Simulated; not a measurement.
# MgO (Fm-3m): Sr_Mg, q = +1

Aim: the structure, spin and electronic states of Sr_Mg in MgO (Fm-3m) with charge +1. The model is a cell of 54 host atoms with 1 Mg taken out and 1 Sr put in.

Program: an electronic-structure code. Level of theory: plane-wave PAW DFT, r2SCAN; relaxation and single points of a defect supercell at fixed charge in a uniform background. Results are calculated unless marked as measured.

## 1. Starting point

The cell holds 54 atoms: 26 Mg, 27 O and 1 Sr. Its edges and angles: a = 8.925 Å, b = 8.925 Å, c = 8.925 Å, α = 60.0°, β = 60.0°, γ = 60.0°. It derives from MgO (space group Fm-3m). Nearest the centre at fractional (0.667, 0.667, 0.333): Sr51 at 0.00 Å, O28 at 2.10 Å, O44 at 2.10 Å, O32 at 2.10 Å, O34 at 2.10 Å, O46 at 2.10 Å, O50 at 2.10 Å, Mg9 at 2.98 Å. The cell carries charge +1.

Structure file:

```xyz
54
Lattice="0.0000 6.3112 6.3112 6.3112 0.0000 6.3112 6.3112 6.3112 0.0000" Properties=species:S:1:pos:R:3 pbc="T T T"
Mg    0.0000    0.0000    0.0000
O     2.1037    2.1037    2.1037
Mg    2.1037    2.1037    0.0000
O     4.2075    4.2075    2.1037
Mg    4.2075    4.2075    0.0000
O     6.3112    6.3112    2.1037
Mg    2.1037    0.0000    2.1037
O     4.2075    2.1037    4.2075
Mg    4.2075    2.1037    2.1037
O     6.3112    4.2075    4.2075
Mg    6.3112    4.2075    2.1037
O     8.4150    6.3112    4.2075
Mg    4.2075    0.0000    4.2075
O     6.3112    2.1037    6.3112
Mg    6.3112    2.1037    4.2075
O     8.4150    4.2075    6.3112
Mg    8.4150    4.2075    4.2075
O    10.5187    6.3112    6.3112
Mg    0.0000    2.1037    2.1037
O     2.1037    4.2075    4.2075
Mg    2.1037    4.2075    2.1037
O     4.2075    6.3112    4.2075
Mg    4.2075    6.3112    2.1037
O     6.3112    8.4150    4.2075
Mg    2.1037    2.1037    4.2075
O     4.2075    4.2075    6.3112
Mg    4.2075    4.2075    4.2075
O     6.3112    6.3112    6.3112
Mg    6.3112    6.3112    4.2075
O     8.4150    8.4150    6.3112
Mg    4.2075    2.1037    6.3112
O     6.3112    4.2075    8.4150
Mg    6.3112    4.2075    6.3112
O     8.4150    6.3112    8.4150
Mg    8.4150    6.3112    6.3112
O    10.5187    8.4150    8.4150
Mg    0.0000    4.2075    4.2075
O     2.1037    6.3112    6.3112
Mg    2.1037    6.3112    4.2075
O     4.2075    8.4150    6.3112
Mg    4.2075    8.4150    4.2075
O     6.3112   10.5187    6.3112
Mg    2.1037    4.2075    6.3112
O     4.2075    6.3112    8.4150
Mg    4.2075    6.3112    6.3112
O     6.3112    8.4150    8.4150
Mg    6.3112    8.4150    6.3112
O     8.4150   10.5187    8.4150
Mg    4.2075    4.2075    8.4150
O     6.3112    6.3112   10.5187
Sr    6.3112    6.3112    8.4150
O     8.4150    8.4150   10.5187
Mg    8.4150    8.4150    8.4150
O    10.5187   10.5187   10.5187
```

The host's dielectric constants go in as inputs: 3.24 for the electrons alone, 10.37 with the ions, from a response run on this crystal (DFPT, PBEsol) at that run's own cell.

The cell's shortest repeat is 8.9 Å.

Spin is on, and the cell's moment is fixed at 1 μB.

## 2. Relaxing the atoms, r2SCAN

Random displacements of about 0.05 Å break the site symmetry at the start, so that the relaxation can reach a distorted minimum if there is one. Forces are taken at one point at (¼, ¼, ¼). The cell holds 1 electron fewer than the neutral one, with a uniform background that keeps it neutral on the whole. The electron count is odd, so at least one spin is unpaired; this run locks the moment at 1 μB.

Input file qp1_M1.relax/input.yaml:

```yaml
crystal:
  lattice:
    - [0.0, 2.10374764, 2.10374764]
    - [2.10374764, 0.0, 2.10374764]
    - [2.10374764, 2.10374764, 0.0]
  atoms:
    - { symbol: Mg, position: [0.0, 0.0, 0.0] }
    - { symbol: O, position: [0.5, 0.5, 0.5] }
  supercell: [3, 3, 3]
  defects: [{ substitution: { at: 50, symbol: Sr } }]
total_charge: 1
basis:
  ecutwfc: 500
  xc_grid: 2
hamiltonian:
  xc: r2scan
  pseudopotentials: { kind: paw, paw: { folder: soft_1 } }
kpoints:
  mp_grid: { grid: [1, 1, 1], shift: [0.25, 0.25, 0.25] }
magnetization:
  spin_polarized: true
  initial_magnetization: 1
  spin_locking: { lock_magnetization: hard }
scf:
  occupations: { method: fixed }
  max_iter: 60
output:
  forces: true
  charged_corrections: { epsilon: 3.24, static_epsilon: 10.37 }
relax:
  f_tol: 0.02
  max_steps: 80
  random_displacement: { amplitude: 0.05, seed: 2421 }
checkpoint:
  write: "../qp1_M1.relax.run"
  compress: false
  write_wavefunctions: true
  write_every: 100000
```

The run is started by

```sh
$ dft run input.yaml --threads 4 --pin off --max-ram 7536MiB --backend cpu --events-out ev --progress --plain --runs-dir out
```

Numbers of over 12 decimals in the logs are rounded to 6 here.

What it wrote:

```text
[... repeated set-up lines and file paths are left out, and long positions are rounded to six places ...]
Warning: This run holds its total moment fixed (magnetization.spin_locking.lock_magnetization: hard) and mixes its density by anderson or broyden (scf.mixing.algorithm, typed or taken by auto). [...]
Engine: dft, aarch64-unknown-linux-gnu
Pseudopotentials: kind: paw
Pseudopotential: Mg, paw, valence charge 10, recommended cutoff 500 eV (meta_gga), soft_1/Mg.paw
Pseudopotential: O, paw, valence charge 6, recommended cutoff 500 eV (meta_gga), soft_1/O.paw
Pseudopotential: Sr, paw, valence charge 10, recommended cutoff 500 eV (meta_gga), soft_1/Sr.paw
Functional definition: r2SCAN
  parameter k0 = 0.174
  parameter k1 = 0.065
  parameter a1 = 4.9479
  exchange = r2scan_x(k0 = k0, k1 = k1, a1 = a1)
  correlation = r2scan_c
Crystal: 54 atoms, lattice volume = 502.776 Å³
Basis set: ecut = 500 eV, 12675 PW (Γ), exchange–correlation on 144×144×144 points (8 copies of the dense FFT grid, shifted against one another)
Bands: 270, of which v1, the nominal top of the filled ones, is band 216 counted from 1 (215 counted from 0)
Symmetry: 1 space group operations
k-points: 1
Non-local potential: Mg, projectors of the file, l = 0: 3, l = 1: 2, l = 2: 1
Non-local potential: O, projectors of the file, l = 0: 2, l = 1: 2, l = 2: 1
Non-local potential: Sr, projectors of the file, l = 0: 3, l = 1: 2, l = 2: 2
PAW form: soft (Blöchl's): semilocal exchange-correlation on the pseudo side does not see the compensation charge
PAW frozen core: Mg, regenerated for the run's functional (the file was generated under x = pbe(κ = 0.804, μ = 0.219515), c = pbe(β = 0.066725))
PAW frozen core: O, regenerated for the run's functional (the file was generated under x = pbe(κ = 0.804, μ = 0.219515), c = pbe(β = 0.066725))
PAW frozen core: Sr, regenerated for the run's functional (the file was generated under x = pbe(κ = 0.804, μ = 0.219515), c = pbe(β = 0.066725))
PAW one-centre angular grid: Mg, 302 points (default); XC on 224 Gauss nodes
PAW one-centre angular grid: O, 302 points (default); XC on 160 Gauss nodes
PAW one-centre angular grid: Sr, 302 points (default); XC on 160 Gauss nodes
Initial density: superposition of atomic densities (chi_scale 0.1, normalization cell, long waves kept (reshape's long-wave potential 0.06 eV rms))
Starting moments: Σ|m| = 1 μB on 54 of 54 sites
Initial wavefunctions: pseudopotential atomic-orbital guess
Functional: x = r2scan, c = r2scan; τ floored in thin density (d = 2e-4 eV/Å³)
SCF iter   1: F=—  HF=-69076.450802 eV  |F-HF|=—  |Δ(HF+E_count)|=         —  Δρ=4.52e-2 (↑4.12e-2 ↓4.52e-2)  dr2=2.72e1  dr2_τ=6.01e-1  dr2_m=1.12e-1  M=1.000 μB ∫|m|=1.045 μB  β_m=1.20  ethr=3.10e-3  ⟨swp⟩=6.0  Hψ=1784  notcnv=0  defer=100
preconditioner: auto → Resta (q_TF=auto, 2.659 Å⁻¹)  ε∞=3.1  [insulator: Δε(μ)=0.035 eV  Ē_g=17.168 eV  n_scr=168 (ndim 8)  ℏωp=24.6 eV  f_vac=0.000  ε∞_Penn≈3.1]
spin=Collinear: Resta preconditioning applied to the charge; magnetization (m = ρ↑ − ρ↓) channel mixes plain (no charge-response kernel on spin).
SCF iter   2: F=—  HF=-69080.036739 eV  |F-HF|=—  |Δ(HF+E_count)|=    3.59e0  Δρ=3.01e-2 (↑3.01e-2 ↓2.93e-2)  dr2=1.34e1  dr2_τ=8.87e-2  dr2_m=9.08e-3  M=1.000 μB ∫|m|=1.162 μB  β_m=1.20  ethr=3.10e-3  ⟨swp⟩=3.5  Hψ=1018  notcnv=0  defer=102  κ⁻¹=1.0e0(r=1)
SCF iter   3: F=—  HF=-69083.363534 eV  |F-HF|=—  |Δ(HF+E_count)|=    3.33e0  Δρ=1.81e-2 (↑1.03e-2 ↓1.81e-2)  dr2=2.87e0  dr2_τ=5.02e-2  dr2_m=2.10e-1  M=1.000 μB ∫|m|=1.288 μB  β_m=1.20  ethr=3.10e-3  ⟨swp⟩=3.0  Hψ=1417  notcnv=0  defer=105  κ⁻¹=7.5e-2(r=2)
SCF iter   4: F=—  HF=-69083.740528 eV  |F-HF|=—  |Δ(HF+E_count)|=   3.77e-1  Δρ=9.30e-3 (↑8.70e-3 ↓9.30e-3)  dr2=1.26e0  dr2_τ=1.69e-2  dr2_m=4.38e-3  M=1.000 μB ∫|m|=1.212 μB  β_m=1.20  ethr=6.65e-4  ⟨swp⟩=2.0  Hψ=643  notcnv=0  defer=105  κ⁻¹=4.2e-2(r=3)
SCF iter   5: F=—  HF=-69084.367902 eV  |F-HF|=—  |Δ(HF+E_count)|=   6.27e-1  Δρ=1.71e-2 (↑4.38e-3 ↓1.71e-2)  dr2=1.82e0  dr2_τ=4.11e-2  dr2_m=3.16e-1  M=1.000 μB ∫|m|=1.230 μB  β_m=1.20  ethr=2.93e-4  ⟨swp⟩=2.0  Hψ=675  notcnv=0  defer=105  κ⁻¹=2.2e-2(r=4)
SCF iter   6: F=—  HF=-69084.357397 eV  |F-HF|=—  |Δ(HF+E_count)|=   1.05e-2  Δρ=1.37e-2 (↑4.20e-3 ↓1.37e-2)  dr2=1.32e0  dr2_τ=2.55e-2  dr2_m=1.81e-1  M=1.000 μB ∫|m|=1.210 μB  β_m=1.20  ethr=2.93e-4  ⟨swp⟩=1.5  Hψ=511  notcnv=0  defer=104  κ⁻¹=1.4e-3(r=5)
SCF iter   7: F=—  HF=-69084.387764 eV  |F-HF|=—  |Δ(HF+E_count)|=   3.04e-2  Δρ=8.02e-3 (↑3.41e-3 ↓8.02e-3)  dr2=3.73e-1  dr2_τ=1.14e-2  dr2_m=8.01e-2  M=1.000 μB ∫|m|=1.176 μB  β_m=1.20  ethr=2.93e-4  ⟨swp⟩=2.0  Hψ=662  notcnv=0  defer=105  κ⁻¹=1.3e-3(r=6)
SCF iter   8: F=—  HF=-69084.484206 eV  |F-HF|=—  |Δ(HF+E_count)|=   9.64e-2  Δρ=9.28e-3 (↑1.86e-3 ↓9.28e-3)  dr2=5.35e-1  dr2_τ=1.16e-2  dr2_m=9.34e-2  M=1.000 μB ∫|m|=1.176 μB  β_m=1.20  ethr=8.65e-5  ⟨swp⟩=2.0  Hψ=669  notcnv=0  defer=105  κ⁻¹=6.4e-4(r=7)
SCF iter   9: F=—  HF=-69084.485101 eV  |F-HF|=—  |Δ(HF+E_count)|=   8.95e-4  Δρ=6.88e-3 (↑1.52e-3 ↓6.88e-3)  dr2=2.81e-1  dr2_τ=6.56e-3  dr2_m=5.31e-2  M=1.000 μB ∫|m|=1.170 μB  β_m=1.20  ethr=8.65e-5  ⟨swp⟩=2.0  Hψ=558  notcnv=0  defer=105  κ⁻¹=3.1e-4(r=8)
SCF iter  10: F=—  HF=-69084.490532 eV  |F-HF|=—  |Δ(HF+E_count)|=   5.43e-3  Δρ=6.85e-3 (↑6.73e-4 ↓6.85e-3)  dr2=2.80e-1  dr2_τ=5.88e-3  dr2_m=5.34e-2  M=1.000 μB ∫|m|=1.164 μB  β_m=1.20  ethr=6.52e-5  ⟨swp⟩=2.0  Hψ=559  notcnv=0  defer=105  κ⁻¹=3.5e-4(r=8)
SCF iter  11: F=—  HF=-69084.478118 eV  |F-HF|=—  |Δ(HF+E_count)|=   1.24e-2  Δρ=3.65e-3 (↑4.73e-4 ↓3.65e-3)  dr2=8.36e-2  dr2_τ=1.56e-3  dr2_m=1.49e-2  M=1.000 μB ∫|m|=1.152 μB  β_m=1.20  ethr=6.49e-5  ⟨swp⟩=2.0  Hψ=557  notcnv=0  defer=105  κ⁻¹=4.7e-4(r=8)
SCF iter  12: F=—  HF=-69084.475676 eV  |F-HF|=—  |Δ(HF+E_count)|=   2.44e-3  Δρ=1.55e-3 (↑4.05e-4 ↓1.55e-3)  dr2=1.61e-2  dr2_τ=2.81e-4  dr2_m=2.46e-3  M=1.000 μB ∫|m|=1.147 μB  β_m=1.20  ethr=1.94e-5  ⟨swp⟩=2.0  Hψ=490  notcnv=0  defer=105  κ⁻¹=2.0e-4(r=8)
SCF iter  13: F=—  HF=-69084.476137 eV  |F-HF|=—  |Δ(HF+E_count)|=   4.61e-4  Δρ=5.06e-4 (↑3.22e-4 ↓5.06e-4)  dr2=1.98e-3  dr2_τ=3.40e-5  dr2_m=2.07e-4  M=1.000 μB ∫|m|=1.147 μB  β_m=1.20  ethr=3.73e-6  ⟨swp⟩=2.0  Hψ=560  notcnv=0  defer=105  κ⁻¹=1.3e-4(r=8)
SCF iter  14: F=—  HF=-69084.477370 eV  |F-HF|=—  |Δ(HF+E_count)|=   1.23e-3  Δρ=3.55e-4 (↑1.66e-4 ↓3.55e-4)  dr2=7.77e-4  dr2_τ=1.48e-5  dr2_m=1.01e-4  M=1.000 μB ∫|m|=1.146 μB  β_m=1.20  ethr=4.58e-7  ⟨swp⟩=2.0  Hψ=763  notcnv=0  defer=104  κ⁻¹=3.8e-5(r=8)
[...]
SCF iter  10: F=—  HF=-69087.521868 eV  |F-HF|=—  |Δ(HF+E_count)|=   9.37e-6  Δρ=3.45e-5 (↑2.79e-5 ↓3.45e-5)  dr2=1.08e-5  dr2_τ=2.80e-7  dr2_m=7.73e-7  M=1.000 μB ∫|m|=1.182 μB  β_m=1.20  ethr=7.17e-9  ⟨swp⟩=2.0  Hψ=635  notcnv=0  defer=98  κ⁻¹=4.3e-5(r=8)
SCF iter  11: F=—  HF=-69087.521871 eV  |F-HF|=—  |Δ(HF+E_count)|=   3.07e-6  Δρ=2.00e-5 (↑1.49e-5 ↓2.00e-5)  dr2=2.62e-6  dr2_τ=6.02e-8  dr2_m=1.07e-7  M=1.000 μB ∫|m|=1.182 μB  β_m=1.20  ethr=2.52e-9  ⟨swp⟩=2.0  Hψ=616  notcnv=0  defer=98  κ⁻¹=1.0e-4(r=8)
SCF iter  12: F=—  HF=-69087.521873 eV  |F-HF|=—  |Δ(HF+E_count)|=   1.28e-6  Δρ=1.42e-5 (↑6.42e-6 ↓1.42e-5)  dr2=9.76e-7  dr2_τ=2.06e-8  dr2_m=1.32e-7  M=1.000 μB ∫|m|=1.182 μB  β_m=1.20  ethr=6.08e-10  ⟨swp⟩=2.0  Hψ=630  notcnv=0  defer=98  κ⁻¹=3.5e-5(r=8)
SCF iter  13: F=—  HF=-69087.521873 eV  |F-HF|=—  |Δ(HF+E_count)|=   2.73e-7  Δρ=8.20e-6 (↑3.20e-6 ↓8.20e-6)  dr2=2.84e-7  dr2_τ=4.41e-9  dr2_m=4.32e-8  M=1.000 μB ∫|m|=1.182 μB  β_m=1.20  ethr=2.27e-10  ⟨swp⟩=2.5  Hψ=609  notcnv=0  defer=98  κ⁻¹=1.9e-5(r=8)
SCF iter  14: F=—  HF=-69087.521873 eV  |F-HF|=—  |Δ(HF+E_count)|=   9.80e-8  Δρ=5.07e-6 (↑2.10e-6 ↓5.07e-6)  dr2=1.32e-7  dr2_τ=1.92e-9  dr2_m=1.63e-8  M=1.000 μB ∫|m|=1.182 μB  β_m=1.20  ethr=2.32e-11  ⟨swp⟩=4.0  Hψ=1577  notcnv=0  κ⁻¹=1.6e-5(r=8)
SCF iter  15: F=—  HF=-69087.521873 eV  |F-HF|=—  |Δ(HF+E_count)|=   2.09e-8  Δρ=1.47e-6 (↑1.47e-6 ↓1.47e-6)  dr2=2.15e-8  dr2_τ=2.77e-10  dr2_m=6.62e-10  M=1.000 μB ∫|m|=1.182 μB  β_m=1.20  ethr=2.32e-11  ⟨swp⟩=4.0  Hψ=1340  notcnv=0  κ⁻¹=1.4e-5(r=8)
SCF iter  16: F=-69087.521873 eV  HF=-69087.521873 eV  |F-HF|=2.15e-9  |Δ(HF+E_count)|=   7.14e-9  Δρ=7.94e-7 (↑7.94e-7 ↓7.47e-7)  dr2=5.56e-9  dr2_τ=8.25e-11  dr2_m=8.13e-11  M=1.000 μB ∫|m|=1.182 μB  ethr=4.98e-12  ⟨swp⟩=2.5  Hψ=985  notcnv=0
SCF 5 converged in 16 iterations: F = -69087.521873 eV  dr2 = 5.56e-9
relax step   5: F+E_penalty+E_count = -69087.52187313 eV  Δ(F+E_penalty+E_count) = -4.708e-3 eV  max|allowed force component| = 1.840e-2 eV/Å  Δτ_max = 0.0116 Å  (16 SCF iters, accepted)
NSCF: frozen V_eff on 1 k-points
the band table was solved once a step of the walk had ended and its energy, with any forces and stress, was formed, with the checks that follow a solve (2308 applications of the Hamiltonian). They found nothing against the state; [...]
iter 1 solved again at ethr=1.29e-12 eV; its pass at ethr=3.10e-3 eV (dr2=5.56e-9 eV) is discarded
SCF iter   1: F=—  HF=-69087.521873 eV  |F-HF|=—  |Δ(HF+E_count)|=         —  Δρ=7.94e-7 (↑7.94e-7 ↓7.46e-7)  dr2=5.56e-9  dr2_τ=8.23e-11  dr2_m=8.06e-11  M=1.000 μB ∫|m|=1.182 μB  β_m=1.20  ethr=1.29e-12  ⟨swp⟩=2.0  Hψ=1803  notcnv=0
SCF iter   2: F=-69087.521873 eV  HF=-69087.521873 eV  |F-HF|=1.15e-9  |Δ(HF+E_count)|=   1.41e-9  Δρ=5.73e-7 (↑5.32e-7 ↓5.73e-7)  dr2=3.15e-9  dr2_τ=3.61e-11  dr2_m=1.56e-11  M=1.000 μB ∫|m|=1.182 μB  ethr=1.29e-12  ⟨swp⟩=2.0  Hψ=874  notcnv=0
SCF 6 converged in 2 iterations: F = -69087.521873 eV  dr2 = 3.15e-9
NSCF: frozen V_eff on 1 k-points
the band table was solved once a step of the walk had ended and its energy, with any forces and stress, was formed, with the checks that follow a solve (1607 applications of the Hamiltonian). They found nothing against the state; [...]
SCF converged after 2 iterations
Stability not checked: this state was not tested for a lower state beside it, because the mixer in use, unlike msr1, does not test its closes by its own steps (another_mixer; see scf.mixing.algorithm and scf.lower_state_search)
Magnetization: 1.0000 μB (216.0000 up, 215.0000 down)
Absolute magnetization: 1.1803 μB (∫|ρ↑−ρ↓|, with the PAW one-centre terms)
Spin contamination: 0.0012 ħ² per cell (⟨S²⟩ above its minimum at these occupations)
Per-site moments (μB) at R_I (Å): [(-0.000187389, 0.808017), (0.059265, 0.854894), (-0.000427458, 0.865948), [... 51 left out ...]
Free energy (F): -69087.521873 eV
Harris-Foulkes:  -69087.521873 eV  (|F-HF|=1.15e-9)
Internal energy: -69087.521873 eV  (E = F + TS)
E sigma→0 (E₀):  -69087.521873 eV
Fermi energy:    8.045218 (↑ 7.994917, ↓ 8.045218) eV
--- Per-component energies (eV) ---
  E_band       = -8042.406913
  E_kinetic    = 6775.388624
  E_local      = -44781.601201  (includes V_loc(G=0)·N_el)
  E_nonlocal   = 6700.504157
  E_hartree    = 14874.211820
  E_xc         = -2801.291001
  E_vxc        = -3967.642509  (∫ρ·V_xc dr)
  E_paw        = -15075.953311  (= ΣΔE_a)
  E_vpaw       = -2768.478945  (= ΣTr[D̂ρ^β])
  E_aug_tail   = 0.007270  (compensation charges beyond the density's cutoff)
  E_vtau       = 250.992110  (kinetic-family band-sum trace: ∫τ·v_τ [+ j·A + Jᵃ·Aᵃ] dr)
  E_ewald      = -34777.098374
  E_core_change = -1.689856  (= ΣΔE_core)
  E_smearing   = -0.000000  (= −TS)
  E_closure    = -0.000000  (closes the sum)
  E_deformation_potential = 18.928546  (in the stress; not in F)
  Σ components = -69087.521873   (vs F -69087.521873, Δ=0.00e0)
--- Forces (eV/Å), atoms counted from 1 ---
  atom   1  Mg    -0.00769902    -0.00043995    -0.00200640
  atom   2  O     -0.00039445     0.01077591     0.00511577
  [... 25 atoms left out ...]
  atom  28  O      0.00147417     0.00442278     0.01036677
  [... 3 atoms left out ...]
  atom  32  O     -0.00118675     0.01825957     0.01202448
  [... 1 atom left out ...]
  atom  34  O     -0.01219334    -0.00003991    -0.00754060
  atom  35  Mg     0.01744912    -0.00119066    -0.00258825
  [... 8 atoms left out ...]
  atom  44  O      0.01188480     0.00560028     0.00868521
  [... 1 atom left out ...]
  atom  46  O      0.00970913    -0.00677986    -0.00614284
  atom  47  Mg    -0.00174021     0.01160458    -0.00713605
  [... 2 atoms left out ...]
  atom  50  O     -0.00209931    -0.00673410    -0.00875281
  atom  51  Sr     0.00587675    -0.00655934     0.00035409
  [... 1 atom left out ...]
  atom  53  Mg     0.00101494     0.00475250    -0.00468158
  [... 1 atom left out ...]
  max |Σ_I F_I| component: 1.32e-2 eV/Å
--- Charged-cell corrections in eV (Makov–Payne, q = +1.000 e, ε = 10.370) ---
  F (periodic)     = -69087.521873  (uncorrected; the corrections below are reported, never added to it)
  E_corr1          = +0.252188  (monopole, q²α_M/2εL)
  F Makov-Payne    = -69087.269685  (F + E_corr1; no measured alignment; for a localised charge, not one spread in a band: unchecked)
  no potential alignment in this run, which stands beside a crystal: run the host's input off dft write-host-input, and read the two finished runs by dft place-levels (neither reads a slab, a wire or a sheet, whose cell leaves a vacuum)
--- Band table (eV) ---
  k-point 0 ↑: bands = ["-66.9326", "-66.9286", "-66.8983", "-66.8959", [... 262 left out ...] "21.7403", "21.7437", "21.8138", "21.8450"]
  k-point 0 ↓: bands = ["-66.9331", "-66.9291", "-66.8988", "-66.8964", [... 262 left out ...] "21.7743", "21.7834", "21.8452", "21.8752"]
--- Relaxed structure (5 steps of the walk, 4 accepted, 0 SCFs on fresh bases) ---
  F+E_penalty+E_count = -69087.52187313 eV   max|allowed force component| = 1.840e-2 eV/Å
  atoms:
    - { symbol: Mg, position: [0.002257, 0.002253, -0.002421] }
    - { symbol: O, position: [0.166276, 0.166370, 0.166128] }
    [... 25 atoms left out ...]
    - { symbol: O, position: [0.485689, 0.485497, 0.514163] }
    [... 3 atoms left out ...]
    - { symbol: O, position: [0.485255, 0.847861, 0.154123] }
    [... 1 atom left out ...]
    - { symbol: O, position: [0.484907, 0.847572, 0.512304] }
    - { symbol: Mg, position: [0.327418, 0.665883, 0.671472] }
    [... 8 atoms left out ...]
    - { symbol: O, position: [0.847517, 0.485211, 0.154123] }
    [... 1 atom left out ...]
    - { symbol: O, position: [0.847365, 0.484677, 0.512319] }
    - { symbol: Mg, position: [0.665920, 0.327380, 0.671407] }
    [... 2 atoms left out ...]
    - { symbol: O, position: [0.846914, 0.847226, 0.152294] }
    - { symbol: Sr, position: [0.666372, 0.666318, 0.333247] }
    [... 1 atom left out ...]
    - { symbol: Mg, position: [0.666111, 0.666443, 0.672459] }
    [... 1 atom left out ...]
```

Elapsed: 2.8 min, on 4 threads of Arm Neoverse V2, shared host; peak memory 2.4 GiB; 11 min of CPU time.

The steps of the relaxation:

| step | energy less that of the first step (eV) | largest force component (eV/Å) |
| --- | --- | --- |
| 1 | 0.0000 | 4.6239 |
| 2 | -2.6188 | 1.0966 |
| 3 | -3.0395 | 0.0939 |
| 4 | -2.9145 | 0.4203 |
| 5 | -3.0442 | 0.0184 |

Relaxation step 4 was tried and not accepted.

The atoms that moved most (Å, from the sites as typed, ahead of the random displacement, the mean shift of all atoms taken out):

| atom | dx | dy | dz | length |
| --- | --- | --- | --- | --- |
| O50 | 0.000 | -0.002 | 0.178 | 0.178 |
| O28 | 0.001 | 0.002 | -0.177 | 0.177 |
| O34 | 0.170 | -0.015 | -0.001 | 0.171 |
| O44 | -0.170 | 0.013 | 0.001 | 0.170 |
| O46 | -0.016 | 0.169 | -0.004 | 0.170 |
| O32 | 0.015 | -0.169 | 0.003 | 0.170 |
| Mg53 | 0.038 | 0.036 | 0.000 | 0.052 |
| Mg49 | -0.037 | -0.035 | 0.001 | 0.051 |

The largest force component ends at 0.0184 eV/Å, within the tolerance of 0.02 eV/Å. The energy fell by 3.04 eV, counted from the randomly displaced start.

Neighbours of Sr51 at the end:

| atom | distance (Å) |
| --- | --- |
| O46 | 2.273 |
| O44 | 2.274 |
| O32 | 2.274 |
| O34 | 2.274 |
| O50 | 2.281 |
| O28 | 2.282 |
| Mg9 | 3.021 |
| Mg47 | 3.022 |
| Mg37 | 3.022 |
| Mg35 | 3.022 |
| Mg21 | 3.022 |
| Mg13 | 3.022 |
| Mg45 | 3.023 |
| Mg39 | 3.024 |
| Mg15 | 3.024 |
| Mg33 | 3.024 |

[end of part 1 of 2]

[Logs are printed without paths, hosts, clocks, repeated set-up lines and the standing remarks that a program may print on its own settings, such as how far it seeks lower states.]

[Hosts, paths, dates, database ids (printed as entryN), source tags and the programs' standing remarks are cut or masked in the printed files.]

[A defect's name tells the site on which it was built; relaxed atoms can leave that site.]

[For some hosts the program warned that the k-mesh of the response run may be too coarse for force constants and the static dielectric constant; such warnings are not shown here.]
